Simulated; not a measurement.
**Starting-point dependence of the GW gap of Ge3N4 (Fd-3m)**

How much of the starting functional survives in the G0W0 gap of Ge3N4 (Fd-3m)?

Program: an electronic-structure code. Level of theory: G0W0 on several functionals, plane waves, PAW. Results are calculated unless marked as measured.

### Step 1. The structure

It takes space group Fd-3m (No. 227, cubic). The conventional cell has a = 8.309 Å, b = 8.309 Å, c = 8.309 Å, α = 90.00°, β = 90.00°, γ = 90.00°. Ge has 6 N at 2.01 Å nearest. Ge has 4 N at 1.92 Å nearest. N has 4 Ge at 1.92 to 2.01 Å nearest. Farther neighbours and most contacts between anions are not listed.

Coordinates:

```xyz
14
Lattice="0.0000 4.1546 4.1546 4.1546 0.0000 4.1546 4.1546 4.1546 0.0000" Properties=species:S:1:pos:R:3 pbc="T T T"
Ge    5.1932    5.1932    5.1932
Ge    5.1932    3.1159    3.1159
Ge    3.1159    3.1159    5.1932
Ge    3.1159    5.1932    3.1159
Ge    0.0000    0.0000    0.0000
Ge    2.0773    2.0773    2.0773
N     3.1840    3.1840    3.1840
N     7.2023    5.2613    5.2613
N     5.1251    5.1251    3.1840
N     5.2613    7.2023    5.2613
N     3.1840    5.1251    5.1251
N     7.2023    7.2023    7.2023
N     5.1251    3.1840    5.1251
N     5.2613    5.2613    7.2023
```

The cell and positions come from the Crystallography Open Database and are kept as given unless a step says otherwise. This is not the form that Ge3N4 usually takes at ambient conditions.

### Step 2. G0W0 on PBE

Now the one-shot GW correction: screening in the RPA, then the self-energy of the levels asked for. This step takes PAW set soft_1 files.

This step: G0W0 on PBE, plane waves, PAW; PAW set soft_1.

The input, input.yaml:

```yaml
crystal:
  lattice:
    - [0.0, 4.15455, 4.15455]
    - [4.15455, 0.0, 4.15455]
    - [4.15455, 4.15455, 0.0]
  atoms:
    - { symbol: Ge, position: [0.625, 0.625, 0.625] }
    - { symbol: Ge, position: [0.125, 0.625, 0.625] }
    - { symbol: Ge, position: [0.625, 0.625, 0.125] }
    - { symbol: Ge, position: [0.625, 0.125, 0.625] }
    - { symbol: Ge, position: [0.0, 0.0, 0.0] }
    - { symbol: Ge, position: [0.25, 0.25, 0.25] }
    - { symbol: "N", position: [0.3832, 0.3832, 0.3832] }
    - { symbol: "N", position: [0.3996, 0.8668, 0.8668] }
    - { symbol: "N", position: [0.3832, 0.3832, 0.8504] }
    - { symbol: "N", position: [0.8668, 0.3996, 0.8668] }
    - { symbol: "N", position: [0.8504, 0.3832, 0.3832] }
    - { symbol: "N", position: [0.8668, 0.8668, 0.8668] }
    - { symbol: "N", position: [0.3832, 0.8504, 0.3832] }
    - { symbol: "N", position: [0.8668, 0.8668, 0.3996] }
kpoints:
  mp_grid: { grid: [4, 4, 4] }
hamiltonian:
  xc: pbe
  pseudopotentials: { kind: paw, paw: { folder: soft_1 } }
scf:
  occupations: { method: fixed }
gw:
  n_empty_bands: 365
  ecut_chi: 108
  qp_bands: [v4, c4]
  qp_kpoints: band_edges
  screening: { model: contour_deformation }
```

Started as:

```bash
dft run input.yaml --threads 2 --pin off --max-ram 73728MiB --backend cuda --events-out ev --progress --plain --runs-dir out --devices 1 --max-vram 13GiB
```

Numbers of over 12 decimals in the logs are rounded to 6 here.

The program printed:

```text
GPUs: using 1 of 1 available (devices: 1).
Engine: dft, x86_64-unknown-linux-gnu
Pseudopotentials: kind: paw
Pseudopotential: Ge, paw, valence charge 14, recommended cutoff 420 eV (normal), soft_1/Ge.paw
Pseudopotential: N, paw, valence charge 5, recommended cutoff 420 eV (normal), soft_1/N.paw
Functional definition: PBE
  parameter kappa = 0.804
  parameter beta = 0.066725
  exchange = pbe_x(kappa = kappa, mu = beta*pi^2/3)
  correlation = pbe_c(beta = beta)
device memory: the entry about to start is reckoned to put 2.6 GiB on a device that reports 57.4 GiB free (of which the cap on the GPU budget leaves the run 13.0 GiB)
GPU FFT provider: cuFFT
GPU libraries: cuBLAS 13.8.2, cuFFT 12.4.0, cuSOLVER 12.3.4
Crystal: 14 atoms, lattice volume = 143.417 Å³
Basis set: ecut = 420 eV, 2741 PW (Γ)
Bands: 76, of which v1, the nominal top of the filled ones, is band 62 counted from 1 (61 counted from 0)
Symmetry: 48 space group operations
Space group: Fd-3m (ITA 227), of the structure as read, at distance tolerance 5.2e-5 Å
k-points: 8 of 64
Non-local potential: Ge, projectors of the file, l = 0: 2, l = 1: 2, l = 2: 3, l = 3: 1
Non-local potential: N, projectors of the file, l = 0: 2, l = 1: 2, l = 2: 1
PAW form: soft (Blöchl's): semilocal exchange-correlation on the pseudo side does not see the compensation charge
PAW one-centre angular grid: Ge, 590 points (default); XC on 64 Gauss nodes
PAW one-centre angular grid: N, 110 points (default); XC on 64 Gauss nodes
Initial density: superposition of atomic densities (chi_scale 0.1, normalization cell, long waves kept (reshape's long-wave potential 0.00 eV rms))
Initial wavefunctions: pseudopotential atomic-orbital guess
GPU buffer pool allocated for 64000 grid points (all kernels)
GPU transforms: local potential and band sums: pruned to the plane-wave sphere, on 40×40×40
Functional: x = pbe(κ = 0.804, μ = 0.219515), c = pbe(β = 0.066725)
SCF iter   1: F=—  HF=-28845.717235 eV  |F-HF|=—  |Δ(HF+E_count)|=         —  Δρ=1.20e-1  dr2=1.86e1  ethr=3.10e-3  ⟨swp⟩=4.9  Hψ=2006  notcnv=0  defer=88
preconditioner: auto → Resta (q_TF=auto, 2.663 Å⁻¹)  ε∞=3.6  [insulator: Δε(μ)=2.795 eV  Ē_g=21.534 eV  n_scr=58 (ndim 8)  ℏωp=34.5 eV  f_vac=0.000  ε∞_Penn≈3.6]
SCF iter   2: F=—  HF=-28840.770424 eV  |F-HF|=—  |Δ(HF+E_count)|=    4.95e0  Δρ=4.57e-2  dr2=1.52e0  ethr=3.10e-3  ⟨swp⟩=2.9  Hψ=1024  notcnv=0  defer=85
SCF iter   3: F=—  HF=-28840.606759 eV  |F-HF|=—  |Δ(HF+E_count)|=   1.64e-1  Δρ=2.02e-2  dr2=3.22e-1  ethr=1.23e-3  ⟨swp⟩=2.1  Hψ=729  notcnv=0  defer=91
SCF iter   4: F=—  HF=-28840.602165 eV  |F-HF|=—  |Δ(HF+E_count)|=   4.59e-3  Δρ=2.91e-3  dr2=1.26e-2  ethr=2.60e-4  ⟨swp⟩=3.0  Hψ=1066  notcnv=0  defer=91
SCF iter   5: F=—  HF=-28840.595381 eV  |F-HF|=—  |Δ(HF+E_count)|=   6.78e-3  Δρ=1.58e-3  dr2=2.78e-3  ethr=1.02e-5  ⟨swp⟩=2.0  Hψ=1064  notcnv=0  defer=93
SCF iter   6: F=—  HF=-28840.597899 eV  |F-HF|=—  |Δ(HF+E_count)|=   2.52e-3  Δρ=2.23e-4  dr2=6.60e-5  ethr=2.24e-6  ⟨swp⟩=2.1  Hψ=854  notcnv=0  defer=93
SCF iter   7: F=—  HF=-28840.597990 eV  |F-HF|=—  |Δ(HF+E_count)|=   9.18e-5  Δρ=4.84e-5  dr2=2.48e-6  ethr=5.32e-8  ⟨swp⟩=2.0  Hψ=1095  notcnv=0  defer=69
SCF iter   8: F=—  HF=-28840.597995 eV  |F-HF|=—  |Δ(HF+E_count)|=   4.84e-6  Δρ=8.50e-6  dr2=9.45e-8  ethr=8.06e-11  ⟨swp⟩=13.8  Hψ=2826  notcnv=0
SCF iter   9: F=-28840.597995 eV  HF=-28840.597995 eV  |F-HF|=1.44e-8  |Δ(HF+E_count)|=   5.80e-8  Δρ=4.88e-6  dr2=2.53e-8  ethr=7.62e-11  ⟨swp⟩=3.4  Hψ=1616  notcnv=0
SCF 1 converged in 9 iterations: F = -28840.597995 eV  dr2 = 2.53e-8
  greatest PAW one-centre occupation: 0.999 electrons in one spin orbital (limit 2), on the Ge atom at site 1 (counted from 0), in its partial waves of l = 2
device memory: the entry about to start is reckoned to put 3.3 GiB on a device that reports 57.4 GiB free (of which the cap on the GPU budget leaves the run 13.0 GiB)
NSCF: frozen V_eff on 8 k-points
the band table was solved once the SCF had ended and its energy, with any forces and stress, was formed, with the checks that follow a solve (2452 applications of the Hamiltonian). They found nothing against the state; the energy, forces and stress were not computed again (output.eigenvalues in the input reference)
device memory: the entry about to start is reckoned to put 3.2 GiB on a device that reports 57.4 GiB free (of which the cap on the GPU budget leaves the run 13.0 GiB)
NSCF: frozen V_eff on 8 k-points
G₀W₀ screening: q 1/8
[... further progress lines ...]
device memory: the entry about to start is reckoned to put 1.1 GiB on a device that reports 52.1 GiB free (of which the cap on the GPU budget leaves the run 13.0 GiB)
NSCF: frozen V_eff on 1 k-points
SCF converged after 9 iterations
Free energy (F): -28840.597995 eV
Harris-Foulkes:  -28840.597995 eV  (|F-HF|=1.44e-8)
Internal energy: -28840.597995 eV  (E = F + TS)
E sigma→0 (E₀):  -28840.597995 eV
Fermi energy:    11.533242 eV
--- Per-component energies (eV) ---
  E_band       = -425.909896
  E_kinetic    = 1593.269986
  E_local      = -12630.853098  (includes V_loc(G=0)·N_el)
  E_nonlocal   = 1625.032789
  E_hartree    = 5980.357031
  E_xc         = -899.697001
  E_vxc        = -988.562727  (∫ρ·V_xc dr)
  E_paw        = -13148.008494  (= ΣΔE_a)
  E_vpaw       = -1985.516759  (= ΣTr[D̂ρ^β])
  E_aug_tail   = 0.007223  (compensation charges beyond the density's cutoff)
  E_ewald      = -11360.706431
  E_smearing   = -0.000000  (= −TS)
  E_closure    = -0.000000  (closes the sum)
  Σ components = -28840.597995   (vs F -28840.597995, Δ=0.00e0)
--- Band table (eV; the first three rows and the last of 8) ---
  k-point 0: bands = [... 58 lower, 11.2276, 11.5270, 11.5270, 11.5270, 13.4215, 13.6668, 13.6668, 13.6668, ... 10 higher]
  k-point 1: bands = [... 58 lower, 10.9607, 11.2722, 11.4368, 11.4368, 14.1835, 14.6319, 14.6319, 14.9232, ... 10 higher]
  k-point 2: bands = [... 58 lower, 10.8562, 10.9811, 11.4378, 11.4378, 15.0646, 15.1653, 16.2452, 16.2452, ... 10 higher]
  k-point 7: bands = [... 58 lower, 10.3776, 10.3776, 11.1241, 11.1241, 16.5868, 16.5868, 17.1341, 17.1341, ... 10 higher]
--- G₀W₀: contour deformation, 6 samples at zero and on the imaginary axis and 2 off it, 64 q-points, 365 empty bands' worth ---
  eigenvalues of the whole cell's RPA ε∞ on this k-mesh (on a slab, of 1 + 4πα/V) = 7.0377, 7.0377, 7.0377; static W/v taken at q = 0 is 0.142091
  bands read: the sum over 427 bands ends inside a degenerate multiplet in 4 slots, whose members it reads at an even weight; the widest, k=0: bands 427 to 429 (counted from 1) at 1/3 each
  gw.qp_kpoints: band_edges: 8 of 8 stored k-points solved, in 1 pass; an edge of the gap read off the rows below is read off those points alone
    ik  band        ε_KS         Σx   Σc(E_QP)       V_xc       Z   E_QP_lin       E_QP  E_QP is
     0    59     11.2276   -22.4611     3.3167   -18.8377  0.7697    10.9199    10.9209  root
     0    60     11.5270   -22.2547     3.2721   -18.7061  0.7702    11.2498    11.2505  root
     0    61     11.5270   -22.2547     3.2721   -18.7061  0.7702    11.2498    11.2505  root
     0    62     11.5270   -22.2547     3.2721   -18.7061  0.7702    11.2498    11.2505  root
     0    63     13.4215   -14.4386    -3.6810   -18.9904  0.8022    14.2977    14.2924  root
     0    64     13.6668   -10.8905    -3.7271   -15.1281  0.8160    14.1791    14.1773  root
     0    65     13.6668   -10.8905    -3.7271   -15.1281  0.8160    14.1791    14.1773  root
     0    66     13.6668   -10.8905    -3.7271   -15.1281  0.8160    14.1791    14.1773  root
     1    59     10.9607   -21.9295     3.2209   -18.4017  0.7712    10.6529    10.6539  root
     1    60     11.2722   -22.0400     3.3181   -18.4114  0.7692    10.9606    10.9617  root
     1    61     11.4368   -22.2736     3.2126   -18.7889  0.7708    11.1639    11.1647  root
     1    62     11.4368   -22.2736     3.2126   -18.7889  0.7708    11.1639    11.1647  root
     1    63     14.1835   -11.6630    -3.8994   -16.2181  0.8105    14.8424    14.8392  root
     1    64     14.6319   -10.9496    -3.9587   -15.5092  0.8115    15.2356    15.2328  root
     1    65     14.6319   -10.9496    -3.9587   -15.5092  0.8115    15.2356    15.2328  root
     1    66     14.9232   -13.1661    -4.0487   -18.0752  0.7992    15.7900    15.7835  root
     2    59     10.8562   -21.9604     3.2147   -18.4347  0.7714    10.5441    10.5452  root
     2    60     10.9811   -21.8115     3.3765   -18.0875  0.7678    10.6323    10.6336  root
     2    61     11.4378   -22.2792     3.1946   -18.8132  0.7709    11.1657    11.1664  root
     2    62     11.4378   -22.2792     3.1946   -18.8132  0.7709    11.1657    11.1664  root
     2    63     15.0646   -11.1316    -4.2924   -16.1412  0.8046    15.7865    15.7819  root
     2    64     15.1653   -12.5479    -4.2712   -17.7091  0.8016    16.0625    16.0552  root
     2    65     16.2452   -11.9045    -4.4382   -17.2497  0.7992    17.1607    17.1522  root
     2    66     16.2452   -11.9045    -4.4382   -17.2497  0.7992    17.1607    17.1522  root
[...]
7    59     10.3776   -21.7786     3.3949   -18.0059  0.7671     9.9980     9.9998  root
     7    60     10.3776   -21.7786     3.3949   -18.0059  0.7671     9.9980     9.9998  root
     7    61     11.1241   -21.9690     3.2447   -18.4044  0.7701    10.8030    10.8041  root
     7    62     11.1241   -21.9690     3.2447   -18.4044  0.7701    10.8030    10.8041  root
     7    63     16.5868   -12.8601    -4.7452   -18.6900  0.7782    17.6875    17.6714  root
     7    64     16.5868   -12.8601    -4.7452   -18.6900  0.7782    17.6875    17.6714  root
     7    65     17.1341   -13.1267    -4.7118   -18.9230  0.7866    18.2336    18.2186  root
     7    66     17.1341   -13.1267    -4.7118   -18.9230  0.7866    18.2336    18.2186  root
```

Run time: 28 s. Hardware: 1 × NVIDIA H100 80GB HBM3 (shared by 6 runs) with 2 threads of AMD EPYC 7R13 (Zen 3), shared host; peak memory 1.5 GiB; 40 s of CPU time.

The column dr2 measures how far the density is from self-consistency, as an energy; F and HF (Harris–Foulkes) agree once it is small.

This step gave:

* bands summed: 427
* RPA ε∞ on this mesh (eigenvalues): 7.038, 7.038, 7.038
* plane waves in the screening matrix: 339
* q-points in the mesh: 64
* G0W0 gap on the mesh: 2.891 eV
* k of the valence top: 0, 0.25, -0.25
* k of the conduction bottom: 0, 0, 0
* starting gap on the mesh: 1.888 eV
* Z at the valence top: 0.7717
* Z at the conduction bottom: 0.8160
* least direct G0W0 gap on the computed points: 2.927 eV

The gap on the mesh goes from 1.89 eV to 2.89 eV, a correction of +1.00 eV, though a band edge has moved to another state.

[end of part 1 of 2]

[Paths, hosts, dates, memory and timing lines, banners, echoed tables and standing remarks are left out of the program output.]

[Logs are printed without paths, hosts, clocks, repeated set-up lines and the standing remarks that a program may print on its own settings, such as how far it seeks lower states.]

[Runs of the session that timed out or met a known fault of the program may be left out.]

[Cells called generated may have been cut or substituted from an entry of the Crystallography Open Database or the Materials Project.]

[Hosts, paths, dates, database ids (printed as entryN), source tags and the programs' standing remarks are cut or masked in the printed files.]
